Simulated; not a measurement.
# Bilayer T-SnBr2: surface electronic structure, part 2 of 4

How far below the vacuum do the levels of bilayer T-SnBr2 lie, and where along the normal do they sit?

DFT, PBEsol, plane-wave PAW, default files, scalar-relativistic (the session's first sound run).

So far, ionisation potential, upper face (eV): step 2 (relaxation) 6.15.

### Step 3. Bands by layer (continued)

A(k,E), total over k along the path and E. Zero: valence-band maximum.

Ten even steps from '_' (0.1 eV⁻¹) to '@' (10.2 eV⁻¹), each cell a mean:
```
____________________....::....__________............________
____________________________________________________________
----::::::....________________________..::----------::::----
======----::::::::....______....::--==--::::......::::--====
......::------::::--==========----::..__________....::::....
____________..::::..__________....::::::::::::::....________
__________________..::......::::..__________________________
______________________......________________________________
____________________________________________________________
____________________________________________________________
::::::::::::::::::............................__....::::::::
__________________............................::....________
................::::::::--::::::::::::::....................
------------==++++**##@@@@@@%%**++==================--------
....::::--------==++==--::::==++++++====--------::::::......
----------------::..__________..::::::::::------------------
====----::::..______________________....::::......::::--====
____________________________________________..........______
____________________________________________________________
____________________________________________________________
____________......::::::::::::::......______________________
::::::::::......__________________......::::::::::::::::::::
```
Columns: k along the path (Å⁻¹) from 0 to 2.29; rows upwards: E (eV) from -6.84 to 5.82.

A(k,E), top over k along the path and E. Zero: valence-band maximum.

Ten even steps from '_' (0.03 eV⁻¹) to '@' (2.80 eV⁻¹), each cell a mean:
```
__________________..::::::::::..________............________
____________________________________________________________
------::::::..________________________::----====------------
++++++==--::------::..........::--==++==--::::::::::--==++++
......::--====----==++++++++++==--::..__________..::::::....
____________..::::..__________..::::::::::::::::::..________
__________________..::......::::..__________________________
______________________......________________________________
____________________________________________________________
____________________________________________________________
::::::::::::::::::..............::............__....::::::::
__________________..........................::::....________
..................::::------::::::::........................
------------==++**##%%@@@@@@%%##++====================------
....::----------====--::..::--==++++====------------::::....
------------==--..______________..::::::::::::::------------
====----::....______________________....::::....::::::--====
____________________________________________........________
____________________________________________________________
____________________________________________________________
____________....::::::::::::::::::::....____________________
::::::::::::::....________________....::::::::::::::::::::::
```
Columns: k along the path (Å⁻¹) from 0 to 2.29; rows upwards: E (eV) from -6.84 to 5.82.

A(k,E), middle over k along the path and E. Zero: valence-band maximum.

Ten even steps from '_' (0.01 eV⁻¹) to '@' (1.83 eV⁻¹), each cell a mean:
```
______________________________________................______
____________________________________________________________
::::........__________________________....::::::::::::::::::
::::::::..........______________....::::..............::::::
____......::........................______________......____
______________....______________..................__________
__________________....______....____________________________
____________________________________________________________
____________________________________________________________
____________________________________________________________
::::::::::::::::::..................................::::::::
________________............................::::....________
::::::::::::::::::::::::::::::::------::::..........::::::::
------------==++++**##@@@@@@##**==========++++++++++======--
....::::--------==++++==--==++++++++==----------::::::......
------------------..__________..::::::::--------------------
======----::::..__________________....::::........::::--====
__________________________________________..............____
____________________________________________________________
____________________________________________________________
________________..................__________________________
____________________________________________________________
```
Columns: k along the path (Å⁻¹) from 0 to 2.29; rows upwards: E (eV) from -6.84 to 5.82.

Peaks of A(k,E) at the labelled points: for each region the eleven nearest the zero at most, each over 6 % of that point's highest, and the highest may be left out; weight and spread sum the levels within three half widths or 0.3 eV, so near peaks share levels. Peaks of the spectral function, the first 40 of 81 rows:

| point | weight on | E (eV) | A (1/eV) | weight near the peak | rms spread of levels (eV) |
| --- | --- | --- | --- | --- | --- |
| K | total | -6.6 | 4.127 | 2 | 0.03 |
| K | total | -3.78 | 5.262 | 4 | 0.178 |
| K | total | -3.42 | 6.695 | 6 | 0.27 |
| K | total | -3.04 | 3.41 | 4 | 0.172 |
| K | total | -2.14 | 4.779 | 2 | 0 |
| K | total | -1.64 | 4.706 | 2 | 0 |
| K | total | -0.38 | 2.547 | 2 | 0.192 |
| K | total | 0 | 2.502 | 2 | 0.192 |
| K | total | 3.66 | 4.949 | 4 | 0.216 |
| K | total | 4.12 | 6.294 | 4 | 0.127 |
| K | top | -6.6 | 1.387 | 0.673 | 0.03 |
| K | top | -3.78 | 1.271 | 1.143 | 0.174 |
| K | top | -3.42 | 2.078 | 1.659 | 0.254 |
| K | top | -3.04 | 0.951 | 1.214 | 0.168 |
| K | top | -2.16 | 1.507 | 0.646 | 0 |
| K | top | -1.64 | 1.156 | 0.476 | 0 |
| K | top | -0.38 | 0.758 | 0.581 | 0.192 |
| K | top | 0 | 0.706 | 0.581 | 0.192 |
| K | top | 3.66 | 1.717 | 1.391 | 0.216 |
| K | top | 4.1 | 2.04 | 1.928 | 0.275 |
| K | middle | -6.6 | 0.189 | 0.089 | 0.029 |
| K | middle | -3.78 | 1.175 | 0.704 | 0.164 |
| K | middle | -3.38 | 0.993 | 1.055 | 0.277 |
| K | middle | -2.14 | 0.979 | 0.408 | 0 |
| K | middle | -1.64 | 1.133 | 0.492 | 0 |
| K | middle | -0.38 | 0.497 | 0.378 | 0.192 |
| K | middle | 0 | 0.46 | 0.378 | 0.192 |
| K | middle | 3.66 | 0.609 | 0.472 | 0.216 |
| K | middle | 4.12 | 0.73 | 0.459 | 0.125 |
| Γ | total | -6.1 | 3.625 | 2 | 0.064 |
| Γ | total | -1.92 | 13.1 | 10 | 0.18 |
| Γ | total | -1.08 | 2.9 | 1 | 0 |
| Γ | total | -0.38 | 2.453 | 1 | 0 |
| Γ | total | 1.76 | 3.172 | 2 | 0.095 |
| Γ | total | 1.86 | 3.177 | 2 | 0.095 |
| Γ | total | 3.36 | 6.853 | 4 | 0.075 |
| Γ | total | 5.74 | 3.957 | 2 | 0.043 |
| Γ | top | -6.1 | 1.256 | 0.694 | 0.064 |
| Γ | top | -1.92 | 4.105 | 2.654 | 0.159 |
| Γ | top | -1.06 | 1.001 | 0.369 | 0 |

The DOS has structure finer than the step of the table below, so its rows give means over 1 eV, whole bins alone (the curve runs from -22.7 to 5.39 eV). Peaks (eV: height): total -20.8: 84.8, -14.1: 19.9, -1.7: 13.3, -0.3: 10.8; Br 4p -3.4: 5.75, -2.8: 7.75, -1.7: 13.0, -0.3: 7.71; Sn 5s -6.5: 6.55, -0.3: 2.84; Sn 5p -14.1: 1.39, -3.4: 1.81, 3.2: 6.17, 4.1: 7.21; Br 4s -14.1: 18.3.

The DOS by E, zero at the valence-band maximum; means over each step; values in states/eV/cell:

```
E (eV)    total    Br 4p    Sn 5s    Sn 5p    Br 4s    Sn 4d
   -22        0        0        0        0        0        0
   -21     20.0   0.0157   9.3e-5  0.00136   0.0126     19.9
   -20   0.0382   2.4e-5        0        0        0   0.0381
   -19        0        0        0        0        0        0
   -18        0        0        0        0        0        0
   -17        0        0        0        0        0        0
   -16        0        0        0        0        0        0
   -15    0.513  0.00258   0.0371   0.0297    0.443   1.2e-4
   -14     7.49   0.0160    0.105    0.543     6.81   0.0137
   -13        0        0        0        0        0        0
   -12        0        0        0        0        0        0
   -11        0        0        0        0        0        0
   -10        0        0        0        0        0        0
    -9        0        0        0        0        0        0
    -8        0        0        0        0        0        0
    -7     1.70    0.484     1.18  0.00277   0.0320   2.0e-4
    -6     2.30    0.629     1.52  0.00766    0.135   2.6e-4
    -5        0   2.0e-5        0   9.2e-6        0        0
    -4     2.53     1.80  0.00533    0.676   0.0352   7.7e-4
    -3     7.12     5.61   0.0354     1.37   0.0650  0.00246
    -2     9.82     9.31   0.0316    0.376   0.0305   0.0110
    -1     1.47     1.18    0.250   0.0137  0.00765   7.4e-4
     0     3.05     2.19    0.804   0.0212  0.00836   4.2e-4
     1  0.00132        0        0  0.00110   1.7e-4        0
     2    0.682   0.0611   8.7e-4    0.537   0.0627        0
     3     4.41    0.797  0.00414     3.20    0.246   1.8e-4
     4     6.46     1.56  0.00231     4.46   0.0906   1.2e-4
```

Sums over each group's atoms; a table of it gives point samples, which can step over narrow peaks. Table of DOS of the group by E, zero at the valence-band maximum; 7 of 12 lines; values in states/eV:

```csv
E (eV),other layers: Br 4p,layer 1: Br 4p,layer 3: Br 4p,layer 2: Sn 5s,other layers: Sn 5s,layer 2: Sn 5p,other layers: Sn 5p
-16,0,0,0,0,0,0,0
-14,0.00868,0.00216,0.00652,0.0318,0.0318,0.407,0.407
-12,0,0,0,0,0,0,0
-10,0,0,0,0,0,0,0
-8,0,0,0,0,0,0,0
-6,0.140,0.0694,0.0704,0.331,0.331,0.00162,0.00162
-4,0.970,0.351,0.619,0.00228,0.00228,0.374,0.374
-2,5.26,3.11,2.15,0.0165,0.0165,0.152,0.152
0,0.332,0.157,0.176,0.122,0.122,0.00257,0.00257
2,0.00818,0.00318,0.00500,3.1e-4,3.1e-4,0.106,0.106
4,1.09,0.548,0.543,0.00151,0.00151,3.13,3.13
```

Simulated valence spectra by photon energy, shown to 13 eV, since a deeper line would dwarf them at some energies; the 100 % can be that line's tail at the edge; this run's widths, added to any smearing of the DOS itself: Gaussian 0.45 eV, Lorentzian 0.1 eV plus 0.05 an eV of depth. Table of intensity by binding energy, zero at the valence-band maximum; values in % of the maximum within 13 eV:

```
binding energy (eV)  150 eV  400 eV  1486.7 eV  9251.7 eV
                 -1    1.27    1.48       1.47       1.67
                  0    25.3    22.7       23.7       35.6
                  1    15.6    15.0       15.3       17.8
                  2    98.6    98.3       98.3       82.6
                  3    60.7    61.7       63.9       60.6
                  4    22.4    23.2       24.4       25.1
                  5    3.95    3.91       4.07       6.64
                  6    22.8    16.2       18.3       50.9
                  7    15.5    11.5       12.8       35.1
                  8    2.46    2.66       2.69       5.20
                  9    1.77    2.30       2.23       3.63
                 10    2.04    2.61       2.53       4.14
                 11    3.08    3.43       3.38       6.17
                 12    6.15    5.44       5.58       12.1
```

Maxima picked by a test of local sharpness, so broad peaks and shoulders can be missing; peaks within 0.45 eV of a curve's cut are left out. Valence peaks, by row:

| photon energy (eV) | binding energy (eV) | height (% of the maximum within 13 eV) | main shell | its share (%) |
| --- | --- | --- | --- | --- |
| 150 | 20.79 | 17.67 | Sn 4d | 94.69 |
| 150 | 14.14 | 133 | Br 4s | 98.42 |
| 150 | 6.438 | 44 | Sn 5s | 64.81 |
| 150 | 1.938 | 100 | Br 4p | 97.64 |
| 150 | 0.3383 | 58.31 | Br 4p | 70.41 |
| 400 | 20.79 | 472.4 | Sn 4d | 99.88 |
| 400 | 14.14 | 73.57 | Br 4s | 91.75 |
| 400 | 6.438 | 30.6 | Sn 5s | 53.63 |
| 400 | 1.888 | 100 | Br 4p | 97.24 |
| 400 | 0.3383 | 51.81 | Br 4p | 79.88 |
| 1487 | 20.79 | 392.3 | Sn 4d | 99.84 |
| 1487 | 14.19 | 84.35 | Br 4s | 92.76 |
| 1487 | 6.438 | 34.75 | Sn 5s | 58.33 |
| 1487 | 1.888 | 100 | Br 4p | 96.77 |
| 1487 | 0.3383 | 54.15 | Br 4p | 76.52 |
| 9252 | 20.79 | 115.2 | Sn 4d | 98.52 |
| 9252 | 14.14 | 256 | Br 4s | 97.35 |
| 9252 | 6.438 | 100 | Sn 5s | 82.09 |
| 9252 | 1.938 | 83.65 | Br 4p | 92.14 |
| 9252 | 0.3383 | 82.36 | Sn 5s | 57.59 |

From the valence-band maximum. The planar mean, electrostatic potential by z:

| z (Å) | planar mean, electrostatic potential (eV) |
| --- | --- |
| 0.0 | 6.15 |
| 0.5 | 6.15 |
| 1.0 | 6.15 |
| 1.5 | 6.15 |
| 2.0 | 6.15 |
| 2.5 | 6.15 |
| 3.0 | 6.15 |
| 3.5 | 6.15 |
| 4.0 | 6.15 |
| 4.5 | 6.15 |
| 5.0 | 6.15 |
| 5.5 | 6.13 |
| 6.0 | 6.05 |
| 6.5 | 5.69 |
| 7.0 | 3.85 |
| 7.5 | -2.72 |
| 8.0 | -5.41 |
| 8.5 | -2.24 |
| 9.0 | -1.12 |
| 9.5 | 0.525 |
| 10.0 | -1.20 |
| 10.5 | -2.50 |
| 11.0 | -5.47 |
| 11.5 | -2.37 |
| 12.0 | 3.98 |
| 12.5 | 5.16 |
| 13.0 | 3.26 |
| 13.5 | -3.46 |
| 14.0 | -5.30 |
| 14.5 | -1.94 |
| 15.0 | -0.876 |
| 15.5 | 0.499 |
| 16.0 | -1.29 |
| 16.5 | -2.90 |
| 17.0 | -5.47 |
| 17.5 | -1.44 |
| 18.0 | 4.52 |
| 18.5 | 5.80 |
| 19.0 | 6.08 |
| 19.5 | 6.14 |
| 20.0 | 6.15 |
| 20.5 | 6.15 |
| 21.0 | 6.15 |
| 21.5 | 6.15 |
| 22.0 | 6.15 |
| 22.5 | 6.15 |
| 23.0 | 6.15 |
| 23.5 | 6.15 |
| 24.0 | 6.15 |
| 24.5 | 6.15 |

Shapes are the site's partial DOS without matrix elements, which overweights lines from ligand s bands. The intensity by emission energy less the core level's binding energy, zero at the valence-band maximum; read off at these points; values in % of the unpolarised maximum:

```csv
emission energy less the core level's binding energy (eV),Br K-beta valence,"Br K-beta valence, E along x","Br K-beta valence, E along y","Br K-beta valence, E along z",Br L3-N1
-22.0,0.703,0.703,0.703,0.703,1.44
-21.0,0.800,0.800,0.800,0.798,1.94
-20.0,0.876,0.875,0.875,0.876,2.55
-19.0,0.955,0.953,0.953,0.959,3.58
-18.0,1.07,1.06,1.06,1.07,5.55
-17.0,1.22,1.21,1.21,1.23,9.78
-16.0,1.42,1.41,1.41,1.45,21.0
-15.0,1.69,1.66,1.66,1.74,58.2
-14.0,2.00,1.98,1.98,2.05,97.1
-13.0,2.36,2.36,2.36,2.38,39.9
-12.0,2.88,2.89,2.89,2.86,15.6
-11.0,3.64,3.68,3.68,3.57,7.91
-10.0,4.81,4.88,4.88,4.67,4.78
-9.0,6.72,6.86,6.86,6.43,3.30
-8.0,10.2,10.5,10.5,9.56,2.70
-7.0,16.2,16.7,16.7,15.1,3.37
-6.0,22.7,23.0,23.0,21.9,3.86
-5.0,33.0,33.6,33.6,31.9,2.02
-4.0,57.6,58.9,58.9,55.2,2.18
-3.0,88.4,89.0,89.0,87.3,2.49
-2.3,99.8,97.2,97.2,105,2.04
-2.2,100.0,96.8,96.8,106,1.94
-2.0,99.0,94.9,94.9,107,1.75
-1.0,74.3,70.6,70.6,81.6,1.08
0.0,46.9,46.8,46.8,47.2,0.787
1.0,25.2,25.2,25.2,25.0,0.506
```

Recipe: projected DOS times atomic cross section and asymmetry factor (linear light, 0° from the polarisation), occupied states only, Fermi edge at 77 K, a Lorentzian width of 0.1 eV growing by 0.05 eV per eV of binding energy, and a resolution of 0.45 eV. Each atom is damped by exp[−depth/(λ cos θ)], θ = 45° from the normal, λ from the universal curve. Curves are cut 10 eV under the photon energy, above any shell that the free atom's threshold puts out of reach, or at the lower edge of the window: 22.7 eV at 150 eV, 22.7 eV at 400 eV, 22.7 eV at 1486.7 eV and 22.7 eV at 9251.7 eV. Matrix elements of the solid and inelastic losses aren't modelled, nor non-dipole terms, which matter above 3 keV.

Share of each shell in the spectrum's area (%), by photon energy:

```
shell  150 eV  400 eV  1486.7 eV  9251.7 eV
Br 4s    41.4     8.7       11.3       42.7
Br 4p    42.2    17.3       19.2       18.3
Sn 5s     8.9     2.1        2.9       13.9
Sn 5p     1.3     0.7        1.2        2.5
Sn 4d     6.2    71.1       65.4       22.6
```

Regions along c: top from 14.9 to 21.4 Å, middle from 11.2 to 13.7 Å. The middle region lies between layers and holds no atom.

States with weight above 0.08 nearest the zero at K of the zone, within the window kept, -6.6 to 5.9 eV (levels that the program groups as degenerate share a row):

```
E (eV)  weight, total  weight, top  weight, middle
 -3.79           2.00         0.45            0.49
 -3.43           2.00         0.70            0.21
 -3.32           1.00         0.25            0.21
 -3.01           1.00         0.27            0.14
 -2.15           2.00         0.65            0.41
 -1.63           2.00         0.48            0.49
 -0.38           1.00         0.30            0.20
  0.00           1.00         0.28            0.18
  3.65           2.00         0.70            0.25
  4.09           2.00         0.69            0.22
```

States with weight above 0.08 nearest the zero at Γ of the zone, within the window kept, -6.6 to 5.9 eV (levels that the program groups as degenerate share a row):

```csv
E (eV),"weight, total","weight, top","weight, middle"
-2.29,1.00,0.18,0.35
-2.13,2.00,0.13,0.68
-1.97,2.00,0.70,0.21
-1.90,2.00,0.92,0.07
-1.81,2.00,0.36,0.46
-1.63,1.00,0.36,0.15
-1.06,1.00,0.37,0.08
-0.38,1.00,0.23,0.27
1.71,1.00,0.29,0.11
1.90,1.00,0.26,0.08
```

States with weight above 0.08 nearest the zero at M of the zone, within the window kept, -6.6 to 5.9 eV (levels that the program groups as degenerate share a row):

```
E (eV)  weight, total  weight, top  weight, middle
 -2.82           1.00         0.32            0.11
 -2.50           1.00         0.34            0.14
 -1.98           1.00         0.32            0.17
 -1.95           1.00         0.27            0.27
 -1.81           1.00         0.32            0.18
 -1.72           1.00         0.23            0.20
 -0.66           1.00         0.29            0.17
 -0.53           1.00         0.29            0.19
  2.71           1.00         0.32            0.09
  2.90           1.00         0.28            0.11
```

The largest force component on a free atom is 0.050 eV/Å, a little over the usual target of 0.03 eV/Å.

Cost of the run (SCF, states at listed k-points, fields at the nuclei and DOS, PBEsol, SnBr2, 6 atoms, k-mesh 6×6×1, cutoff 420 eV): 24 s of wall time on 2 threads of Arm Neoverse V1, shared host.

[end of part 2 of 4]

[Logs are printed without paths, hosts, clocks, repeated set-up lines and the standing remarks that a program may print on its own settings, such as how far it seeks lower states.]

[Hosts, paths, dates, database ids (printed as entryN), source tags and the programs' standing remarks are cut or masked in the printed files.]

[Maps of the electrostatic potential energy from the program leave out the sawtooth potential of an applied field or a dipole correction, so their vacuum need not be flat; work functions include it.]
